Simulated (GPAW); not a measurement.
# Be2C: what the settings do to the optical spectrum, part 2 of 2

Aim: to see which settings the spectrum of Be2C depends on, and what each costs. The cell comes from an older database entry, whose edges can differ from later determinations, mostly by under a per cent.

GPAW 26.7.0; DFT, PBE, plane-wave PAW (GPAW data sets), scalar-relativistic, RPA, optical limit.

So far, electronic dielectric constant ε∞, mean over x, y and z (by symmetry where fewer were run): step 4 (dielectric function, RPA) 6.65.

The database entry behind the starting cell differs from later determinations by our own check (0.1 to 0.3 % short, probably kX units), so it need not match the best structure at ambient conditions.

## Step 8: Scissors of 1.6 eV

Contents of df.py:

```python
from gpaw.response.df import DielectricFunction

df = DielectricFunction('full.gpw', frequencies={'type': 'nonlinear', 'domega0': 0.03, 'omega2': 8},
                        ecut=50,
                        eta=0.15,
                        nbands=22,
                        eshift=1.6,
                        txt='df.txt')
for direction in ['x']:
    df.get_dielectric_function(xc='RPA', direction=direction, filename=f'df_{direction}.csv')
```

The run is started by

```sh
$ OMP_NUM_THREADS=1 python df.py
```

Numbers of over 12 decimals in the logs are rounded to 6 here.

Log:

```text
Using integrator: PointIntegrator
NonLinearFrequencyDescriptor(from 0.000 to 63.145 eV, 494 points)
Nonperiodic BCs:  [False False False]
Using integrator: PointIntegrator
NonLinearFrequencyDescriptor(from 0.000 to 63.145 eV, 494 points)
Nonperiodic BCs:  [False False False]

Calculating chi0 body with:
    Ground state adapter containing:
    Number of spins: 1
    Number of kpoints: 4913
    Number of irreducible kpoints: 165
    Number of completely occupied states: 4
    Number of partially occupied states: 4

    Linear response parametrization:
    q_c: [0.0, 0.0, 0.0]
[...]
Calculating chi0 optical extensions with:
    Ground state adapter containing:
    Number of spins: 1
    Number of kpoints: 4913
    Number of irreducible kpoints: 165
    Number of completely occupied states: 4
    Number of partially occupied states: 4

    Linear response parametrization:
    Number of frequency points: 494
    Planewave cutoff: 50.0
    Number of bands: 22
    Number of planewaves: 15
    Broadening (eta): 0.15
Integrating chi0 head and wings.

Symmetries of q_c:
    Direct symmetries (Uq -> q): 48
    Indirect symmetries (TUq -> q): 0
In total 48 allowed symmetries.

165 groups of equivalent kpoints. 96.641563% reduction.

Integral kind: spectral function wings
```

The job ended after 4.3 s (1 thread of Arm Neoverse V2, shared host; peak memory 0.18 GiB).

This step gave:

* electronic dielectric constant ε∞, mean over x, y and z (by symmetry where fewer were run): 5.715
* main peak of Im epsilon, first axis: 9.014 eV

The runs together. Table of Im ε by photon energy; read off at these points:

| photon energy (eV) | base run | scissors of 1.6 eV |
| --- | --- | --- |
| 0.00 | 0 | 0 |
| 0.50 | 0.0150 | 0.00811 |
| 1.00 | 0.0311 | 0.0166 |
| 1.50 | 0.0495 | 0.0257 |
| 2.00 | 0.0721 | 0.0360 |
| 2.50 | 0.102 | 0.0482 |
| 3.00 | 0.148 | 0.0631 |
| 3.50 | 0.233 | 0.0824 |
| 4.00 | 0.568 | 0.109 |
| 4.50 | 1.78 | 0.149 |
| 5.00 | 2.81 | 0.221 |
| 5.50 | 3.61 | 0.445 |
| 6.00 | 5.43 | 1.70 |
| 6.50 | 8.64 | 2.70 |
| 7.00 | 16.3 | 3.04 |
| 7.44 | 22.1 | 4.26 |
| 7.50 | 21.5 | 4.79 |
| 8.00 | 15.9 | 7.23 |
| 8.50 | 9.04 | 14.5 |
| 9.00 | 10.5 | 22.2 |
| 9.50 | 6.60 | 19.0 |
| 10.00 | 5.87 | 9.59 |
| 10.50 | 5.27 | 10.4 |
| 11.00 | 4.49 | 7.21 |
| 11.50 | 4.06 | 5.76 |
| 12.00 | 2.92 | 5.24 |
| 12.50 | 2.27 | 4.71 |
| 13.00 | 2.39 | 4.10 |
| 13.50 | 2.15 | 3.15 |

ε∞ goes from 6.65 to 5.72 and the main peak goes from 7.41 to 9.01 eV, at about the same cost with the bands' step included (this step alone took 4.3 s, against 4.3 s).

## Step 9: Scissors of 2 eV

A scissors shift moves all empty bands up rigidly, as a cheap stand-in for the quasiparticle correction.

Edit df.py of step 8 so:

```diff
@@ -6,3 +6,3 @@
                         nbands=22,
-                        eshift=1.6,
+                        eshift=2.0,
                         txt='df.txt')
```

The run is started by

```sh
$ OMP_NUM_THREADS=1 python df.py
```

Log:

```text
Using integrator: PointIntegrator
NonLinearFrequencyDescriptor(from 0.000 to 63.145 eV, 494 points)
Nonperiodic BCs:  [False False False]
Using integrator: PointIntegrator
NonLinearFrequencyDescriptor(from 0.000 to 63.145 eV, 494 points)
Nonperiodic BCs:  [False False False]

Calculating chi0 body with:
    Ground state adapter containing:
    Number of spins: 1
    Number of kpoints: 4913
    Number of irreducible kpoints: 165
    Number of completely occupied states: 4
    Number of partially occupied states: 4

    Linear response parametrization:
    q_c: [0.0, 0.0, 0.0]
[...]
Calculating chi0 optical extensions with:
    Ground state adapter containing:
    Number of spins: 1
    Number of kpoints: 4913
    Number of irreducible kpoints: 165
    Number of completely occupied states: 4
    Number of partially occupied states: 4

    Linear response parametrization:
    Number of frequency points: 494
    Planewave cutoff: 50.0
    Number of bands: 22
    Number of planewaves: 15
    Broadening (eta): 0.15
Integrating chi0 head and wings.

Symmetries of q_c:
    Direct symmetries (Uq -> q): 48
    Indirect symmetries (TUq -> q): 0
In total 48 allowed symmetries.

165 groups of equivalent kpoints. 96.641563% reduction.

Integral kind: spectral function wings
```

Run time: 4.4 s. Hardware: 1 thread; peak memory 0.18 GiB.

Read-outs, printed or worked out from the files:

```
electronic dielectric constant ε∞, mean over x, y and z (by symmetry where fewer were run) : 5.530
main peak of Im epsilon, first axis                                                        : 9.413 eV
```

The runs together. The Im ε by photon energy; read off at these points:

| photon energy (eV) | base run | scissors of 2 eV |
| --- | --- | --- |
| 0.00 | 0 | 0 |
| 0.50 | 0.0150 | 0.00710 |
| 1.00 | 0.0311 | 0.0145 |
| 1.50 | 0.0495 | 0.0224 |
| 2.00 | 0.0721 | 0.0312 |
| 2.50 | 0.102 | 0.0414 |
| 3.00 | 0.148 | 0.0537 |
| 3.50 | 0.233 | 0.0690 |
| 4.00 | 0.568 | 0.0892 |
| 4.50 | 1.78 | 0.117 |
| 5.00 | 2.81 | 0.161 |
| 5.50 | 3.61 | 0.245 |
| 6.00 | 5.43 | 0.581 |
| 6.50 | 8.64 | 1.80 |
| 7.00 | 16.3 | 2.82 |
| 7.44 | 22.1 | 3.28 |
| 7.50 | 21.5 | 3.61 |
| 8.00 | 15.9 | 5.43 |
| 8.50 | 9.04 | 8.66 |
| 9.00 | 10.5 | 16.3 |
| 9.42 | 6.97 | 22.3 |
| 9.50 | 6.60 | 21.5 |
| 10.00 | 5.87 | 16.0 |
| 10.50 | 5.27 | 9.11 |
| 11.00 | 4.49 | 10.6 |
| 11.50 | 4.06 | 6.65 |
| 12.00 | 2.92 | 5.91 |
| 12.50 | 2.27 | 5.33 |
| 13.00 | 2.39 | 4.53 |
| 13.50 | 2.15 | 4.09 |

ε∞ goes from 6.65 to 5.53 and the main peak goes from 7.41 to 9.41 eV, at about the same cost with the bands' step included (this step alone took 4.4 s, against 4.3 s).

## Step 10: Runs side by side

Times include the step that made the bands; memory is that of the last step alone.

Times are for 1 thread of Arm Neoverse V2, shared host. Results by setting:

| no. | run | electronic dielectric constant ε∞, mean over x, y and z (by symmetry where fewer were run) | main peak of Im epsilon, first axis (eV) | time | memory (GiB) |
| --- | --- | --- | --- | --- | --- |
| 1 | dielectric function, RPA | 6.646 | 7.412 | 31 s | 0.18 |
| 2 | scissors of 0.4 eV | 6.378 | 7.812 | 31 s | 0.18 |
| 3 | scissors of 0.8 eV | 6.137 | 8.211 | 31 s | 0.18 |
| 4 | scissors of 1.2 eV | 5.915 | 8.615 | 31 s | 0.18 |
| 5 | scissors of 1.6 eV | 5.715 | 9.014 | 31 s | 0.18 |
| 6 | scissors of 2 eV | 5.530 | 9.413 | 31 s | 0.18 |

## Step 11: What came out

* electronic dielectric constant ε∞, mean over x, y and z (by symmetry where fewer were run) (RPA): 6.65
* main peak of Im epsilon, first axis: 7.41 eV

What this shows: ε∞ moves most in “scissors of 2 eV” (-17 %), “scissors of 1.6 eV” (-14 %) and “scissors of 1.2 eV” (-11 %). On the mesh the gap is 1.20 eV and the least direct gap 4.11 eV, so on this mesh the band edges lie at different points. Across the runs of step 10 the electronic dielectric constant ε∞, mean over x, y and z (by symmetry where fewer were run) runs from 5.53 (scissors of 2 eV) to 6.65 (dielectric function, RPA). Excitons and phonon-assisted transitions are missing; PBE gaps are as a rule too small, which pulls the onset down and ε∞ up. The sum runs over mesh points, so small or evenly spaced maxima can still be ripples of the mesh.

[Machine, clock and banner lines and Python warnings are left out of the logs.]

[Logs are printed without paths, hosts, clocks, repeated set-up lines and the standing remarks that a program may print on its own settings, such as how far it seeks lower states.]

[Hosts, paths, dates, database ids (printed as entryN), source tags and the programs' standing remarks are cut or masked in the printed files.]
